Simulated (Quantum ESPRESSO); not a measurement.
# Magnetic state of TlCrTe2 from several starts, part 2 of 2

Aim: find out which collinear order of TlCrTe2 costs least.

Quantum ESPRESSO 7.5; PBE; plane waves with GBRV 1.5 PBE potentials, no spin-orbit coupling.

So far, absolute magnetization (μB): step 2 (run 1 (ferro +)) 3.86.

## Step 3: Start 2: antiferro q=(0,1/2,0) +−

The cell is doubled to 8 atoms to hold this order. The wavevector q is in fractions of the reciprocal vectors of the crystal's primitive cell, as the cells of these inputs are built from it; moments change sign between cells as cos(2π q·R).

pw.py reads:

```python
from ase import Atoms
from ase.calculators.espresso import Espresso, EspressoProfile

atoms = Atoms(['Cr', 'Cr', 'Tl', 'Tl', 'Te', 'Te', 'Te', 'Te'],
    cell=[[4.10983299, 0.0, 0.0],
         [-4.10983299, 7.11843955, 0.0],
         [0.0, 0.0, 7.94888338]],
    scaled_positions=[[0.0, 0.0, 0.5],
         [0.0, 0.5, 0.5],
         [0.0, 0.0, 0.0],
         [0.0, 0.5, 0.0],
         [0.66666667, 0.16666666, 0.68330262],
         [0.66666667, 0.66666667, 0.68330262],
         [0.33333333, 0.33333334, 0.31669738],
         [0.33333333, 0.83333334, 0.31669738]],
    pbc=True,
    magmoms=[3.0, -3.0, 0.0, 0.0, 0.0, 0.0, 0.0, 0.0])
input_data = {
    'control': {'calculation': 'scf', 'prefix': 'pwscf', 'outdir': './tmp', 'disk_io': 'nowf'},
    'system': {'ecutwfc': 40.0, 'ecutrho': 280.0, 'nbnd': 51, 'occupations': 'smearing', 'smearing': 'fd', 'degauss': 0.00734986, 'nspin': 2},
    'electrons': {'conv_thr': 1.6e-08, 'electron_maxstep': 150, 'mixing_beta': 0.3},
}
atoms.calc = Espresso(
    profile=EspressoProfile(command='mpirun -n 2 pw.x -nk 2', pseudo_dir='pseudo'),
    pseudopotentials={'Te': 'te_pbe_v1.uspp.F.UPF', 'Tl': 'tl_pbe_v1.2.uspp.F.UPF', 'Cr': 'cr_pbe_v1.5.uspp.F.UPF'},
    input_data=input_data,
    kpts=(6, 3, 6),
    koffset=(0, 0, 0))
atoms.get_potential_energy()
energy = atoms.calc.results['free_energy']
print(f'free energy: {energy:.6f} eV')
print('site moments (muB):', atoms.get_magnetic_moments().round(3))
```

The run is started by

```bash
$ OMP_NUM_THREADS=1 python3 pw.py > pw.log
```

Output:

```text
[banner, memory and clock lines left out]
free energy: -10164.165971 eV
site moments (muB): [ 3.056 -3.056  0.01  -0.01  -0.036  0.036  0.036 -0.036]

--- espresso.pwo ---
Program PWSCF v.7.5 starts

Warning: card &CELL ignored
Warning: card &FCP ignored
Warning: card &RISM ignored

     Message from routine setup:
     using ibrav=0 with symmetry is DISCOURAGED, use correct ibrav instead

     bravais-lattice index     =            0
     lattice parameter (alat)  =       7.7665  a.u.
     unit-cell volume          =    1569.3207 (a.u.)^3
     number of atoms/cell      =            8
     number of atomic types    =            4
     number of electrons       =        78.00
     number of Kohn-Sham states=           51
     kinetic-energy cutoff     =      40.0000  Ry
     charge density cutoff     =     280.0000  Ry
     scf convergence threshold =      1.6E-08
     mixing beta               =       0.3000
     number of iterations used =            8  plain     mixing
     Exchange-correlation= SLA  PW   PBE  PBE
                           (   1   4   3   4   0   0   0)

     celldm(1)=   7.766459  celldm(2)=   0.000000  celldm(3)=   0.000000
     celldm(4)=   0.000000  celldm(5)=   0.000000  celldm(6)=   0.000000

     crystal axes: (cart. coord. in units of alat)
               a(1) = (   1.000000   0.000000   0.000000 )
               a(2) = (  -1.000000   1.732051   0.000000 )
               a(3) = (   0.000000   0.000000   1.934113 )

     reciprocal axes: (cart. coord. in units 2 pi/alat)
               b(1) = (  1.000000  0.577350 -0.000000 )
               b(2) = (  0.000000  0.577350  0.000000 )
               b(3) = (  0.000000 -0.000000  0.517033 )

     PseudoPot. # 1 for Cr read from file:
     cr_pbe_v1.5.uspp.F.UPF
     Pseudo is Ultrasoft + core correction, Zval = 14.0

     PseudoPot. # 2 for Cr read from file:
     cr_pbe_v1.5.uspp.F.UPF
     Pseudo is Ultrasoft + core correction, Zval = 14.0

     PseudoPot. # 3 for Tl read from file:
     tl_pbe_v1.2.uspp.F.UPF
     Pseudo is Ultrasoft + core correction, Zval = 13.0

     PseudoPot. # 4 for Te read from file:
     te_pbe_v1.uspp.F.UPF
     Pseudo is Ultrasoft + core correction, Zval =  6.0

     atomic species   valence    mass     pseudopotential
     Cr               14.00    51.99610     Cr( 1.00)
     Cr1              14.00    51.99610     Cr( 1.00)
     Tl               13.00   204.38000     Tl( 1.00)
     Te                6.00   127.60000     Te( 1.00)

     Starting magnetic structure
     atomic species   magnetization
     Cr              0.214
     Cr1            -0.214
     Tl              0.000
     Te              0.000

      4 Sym. Ops., with inversion, found

   Cartesian axes

     site n.     atom                  positions (alat units)
         1        Cr     tau(   1) = (   0.0000000   0.0000000   0.9670567  )
         2        Cr1    tau(   2) = (  -0.5000000   0.8660254   0.9670567  )
         3        Tl     tau(   3) = (   0.0000000   0.0000000   0.0000000  )
         4        Tl     tau(   4) = (  -0.5000000   0.8660254   0.0000000  )
         5        Te     tau(   5) = (   0.5000000   0.2886751   1.3215848  )
         6        Te     tau(   6) = (  -0.0000000   1.1547005   1.3215848  )
         7        Te     tau(   7) = (  -0.0000000   0.5773503   0.6125287  )
         8        Te     tau(   8) = (  -0.5000000   1.4433757   0.6125287  )

     number of k points=    40  Fermi-Dirac smearing, width (Ry)=  0.0073
                       cart. coord. in units 2pi/alat
        k(    1) = (   0.0000000   0.0000000   0.0000000), wk =   0.0092593
        k(    2) = (   0.0000000   0.0000000   0.0861721), wk =   0.0185185
        k(    3) = (   0.0000000   0.0000000   0.1723442), wk =   0.0185185
        k(    4) = (   0.0000000   0.0000000  -0.2585164), wk =   0.0092593
        k(    5) = (   0.0000000   0.1924501   0.0000000), wk =   0.0185185
        [... 35 further k-points ...]

     Dense  grid:   124191 G-vectors     FFT dimensions: (  45,  90,  81)

     Smooth grid:    53657 G-vectors     FFT dimensions: (  32,  64,  64)

     Generating pointlists ...
     new r_m :   0.2795 (alat units)  2.1705 (a.u.) for type    1
     new r_m :   0.2795 (alat units)  2.1705 (a.u.) for type    2
     new r_m :   0.3472 (alat units)  2.6966 (a.u.) for type    3
     new r_m :   0.2795 (alat units)  2.1705 (a.u.) for type    4

     Initial potential from superposition of free atoms

     starting charge      75.9894, renormalised to      78.0000

     negative rho (up, down):  5.236E-02 5.236E-02
     Starting wfcs are   54 randomized atomic wfcs

     Self-consistent Calculation

     iteration #  1     ecut=    40.00 Ry     beta= 0.30
     Davidson diagonalization with overlap
     ethr =  1.00E-02,  avg # of iterations =  4.1

     negative rho (up, down):  5.360E-02 5.360E-02

     total energy              =    -741.40811349 Ry
     estimated scf accuracy    <      14.05353227 Ry

     total magnetization       =     0.00 Bohr mag/cell
     absolute magnetization    =     4.77 Bohr mag/cell

     iteration #  2     ecut=    40.00 Ry     beta= 0.30
     Davidson diagonalization with overlap
     ethr =  1.00E-02,  avg # of iterations =  5.6

     negative rho (up, down):  5.343E-02 5.343E-02

     total energy              =    -745.03068679 Ry
     estimated scf accuracy    <      42.41551271 Ry

     total magnetization       =     0.00 Bohr mag/cell
     absolute magnetization    =     0.25 Bohr mag/cell

     [... further iterations left out ...]

     iteration # 21     ecut=    40.00 Ry     beta= 0.30
     Davidson diagonalization with overlap
     ethr =  1.28E-10,  avg # of iterations =  1.9

     negative rho (up, down):  5.238E-02 5.238E-02

     total energy              =    -747.05248513 Ry
     estimated scf accuracy    <       0.00000002 Ry

     total magnetization       =    -0.00 Bohr mag/cell
     absolute magnetization    =     7.29 Bohr mag/cell

     iteration # 22     ecut=    40.00 Ry     beta= 0.30
     Davidson diagonalization with overlap
     ethr =  2.96E-11,  avg # of iterations =  2.4

     negative rho (up, down):  5.238E-02 5.238E-02

     Magnetic moment per site  (integrated on atomic sphere of radius R)
     atom   1 (R=0.279)  charge= 12.5347  magn=  3.0562
     atom   2 (R=0.279)  charge= 12.5347  magn= -3.0565
     atom   3 (R=0.347)  charge= 11.7288  magn=  0.0097
     atom   4 (R=0.347)  charge= 11.7288  magn= -0.0097
     atom   5 (R=0.279)  charge=  3.3795  magn= -0.0363
     atom   6 (R=0.279)  charge=  3.3795  magn=  0.0364
     atom   7 (R=0.279)  charge=  3.3795  magn=  0.0364
     atom   8 (R=0.279)  charge=  3.3795  magn= -0.0363

     End of self-consistent calculation

     [... lines left out ...]
     the Fermi energy is     7.9365 ev

!    total energy              =    -747.05248517 Ry
     estimated scf accuracy    <          4.5E-09 Ry
     smearing contrib. (-TS)   =      -0.00480538 Ry
     internal energy E=F+TS    =    -747.04767979 Ry

     The total energy is F=E-TS. E is the sum of the following terms:
     one-electron contribution =    -329.85689348 Ry
     hartree contribution      =     202.28449617 Ry
     xc contribution           =    -227.08114465 Ry
     ewald contribution        =    -392.39413784 Ry

     total magnetization       =    -0.00 Bohr mag/cell
     absolute magnetization    =     7.29 Bohr mag/cell

     convergence has been achieved in  22 iterations
```

It took 8.9 min on 2 MPI ranks of Arm Neoverse V1, shared host; peak memory 1.1 GiB.

Spin moment in the atom's sphere by atom:

```
atom  spin moment in the atom's sphere (μB)
 Cr1                                   3.06
 Cr2                                  -3.06
 Tl3                                   0.01
 Tl4                                  -0.01
 Te5                                  -0.04
 Te6                                   0.04
 Te7                                   0.04
 Te8                                  -0.04
```

This step gave:

| Property | Result |
| --- | --- |
| smearing term TS | 0.06538 eV |
| magnetization | 0 μB |
| absolute magnetization | 7.289 μB |
| final state | antiferromagnetic |

## Step 4: Run 3, typed as no spin polarisation

pw.py reads:

```python
from ase import Atoms
from ase.calculators.espresso import Espresso, EspressoProfile

atoms = Atoms(['Cr', 'Tl', 'Te', 'Te'],
    cell=[[4.10983299, 0.0, 0.0],
         [-2.0549165, 3.55921978, 0.0],
         [0.0, 0.0, 7.94888338]],
    scaled_positions=[[0.0, 0.0, 0.5],
         [0.0, 0.0, 0.0],
         [0.66666667, 0.33333333, 0.68330262],
         [0.33333333, 0.66666667, 0.31669738]],
    pbc=True)
input_data = {
    'control': {'calculation': 'scf', 'prefix': 'pwscf', 'outdir': './tmp', 'disk_io': 'nowf'},
    'system': {'ecutwfc': 40.0, 'ecutrho': 280.0, 'nbnd': 28, 'occupations': 'smearing', 'smearing': 'fd', 'degauss': 0.00734986},
    'electrons': {'conv_thr': 8e-09, 'electron_maxstep': 150, 'mixing_beta': 0.3},
}
atoms.calc = Espresso(
    profile=EspressoProfile(command='mpirun -n 2 pw.x -nk 2', pseudo_dir='pseudo'),
    pseudopotentials={'Te': 'te_pbe_v1.uspp.F.UPF', 'Tl': 'tl_pbe_v1.2.uspp.F.UPF', 'Cr': 'cr_pbe_v1.5.uspp.F.UPF'},
    input_data=input_data,
    kpts=(6, 6, 6),
    koffset=(0, 0, 0))
atoms.get_potential_energy()
energy = atoms.calc.results['free_energy']
print(f'free energy: {energy:.6f} eV')
```

The run is started by

```bash
$ OMP_NUM_THREADS=1 python3 pw.py > pw.log
```

Output:

```text
     [... lines left out ...]
free energy: -5080.789883 eV
--- espresso.pwo ---
Program PWSCF v.7.5 starts
     [... lines left out ...]
     number of atoms/cell      =            4
     [... lines left out ...]
     number of electrons       =        39.00
     number of Kohn-Sham states=           28
     kinetic-energy cutoff     =      40.0000  Ry
     charge density cutoff     =     280.0000  Ry
     scf convergence threshold =      8.0E-09
     [... lines left out ...]
     12 Sym. Ops., with inversion, found
     [... lines left out ...]
     number of k points=    34  Fermi-Dirac smearing, width (Ry)=  0.0073
     [... lines left out ...]
     iteration # 22     ecut=    40.00 Ry     beta= 0.30
     [... lines left out ...]
     the Fermi energy is     7.8732 ev
!    total energy              =    -373.43120133 Ry
     estimated scf accuracy    <          3.8E-09 Ry
     smearing contrib. (-TS)   =      -0.01845154 Ry
     [... lines left out ...]
     convergence has been achieved in  22 iterations
```

It took 53 s on 2 MPI ranks; peak memory 0.46 GiB.

This step gave:

| Item | Value |
| --- | --- |
| smearing term TS | 0.2510 eV |
| final state | non-magnetic (no spin polarisation) |

## Step 5: Energies of the orders

An order is kept where moments of 0.15 μB or more survive with the typed signs; meshes match where a doubled cell samples the same k points as the first cell.

Orders:

| start | final state | typed order kept | energy over the lowest (meV a seeded atom) | largest site moment (μB) | net moment (μB a cell of the first run) | mesh matched | CPU time (s) |
| --- | --- | --- | --- | --- | --- | --- | --- |
| ferro + | ferromagnetic | yes | 0 | 3.14 | 3.062 | yes | 212.7 |
| antiferro q=(0,1/2,0) +- | antiferromagnetic | yes | 59.35 | 3.056 | 0 | yes | 1067 |
| no spin polarisation | non-magnetic | - | 1352 | 0 | 0 | yes | 106.2 |

## Step 6: Summary of results

```yaml
lowest_state_found: ferromagnetic (from ferro +)
largest_site_moment: 3.14 μB
next_state_with_moments: antiferromagnetic, 59.4 meV a seeded atom higher
state_without_moments: 1352 meV a seeded atom higher
```

**Reading.** Forming the moments gains more than four times the spread of the orders, as local moments do. This is the lowest of 3 collinear or spinless starts, no proof of the ground state. Energies are free energies at an electronic temperature of 1160 K, which lowers moments and differences where the moments are itinerant.

[Logs and program files are shortened in this print: banners, set-up blocks, solver, clock and traceback lines can be left out without a mark of their own.]

[Logs are printed without paths, hosts, clocks, repeated set-up lines and the standing remarks that a program may print on its own settings, such as how far it seeks lower states.]

[Hosts, paths, dates, database ids (printed as entryN), source tags and the programs' standing remarks are cut or masked in the printed files.]

[Where a cell is said to come from a database of computed structures, the database is the Materials Project.]
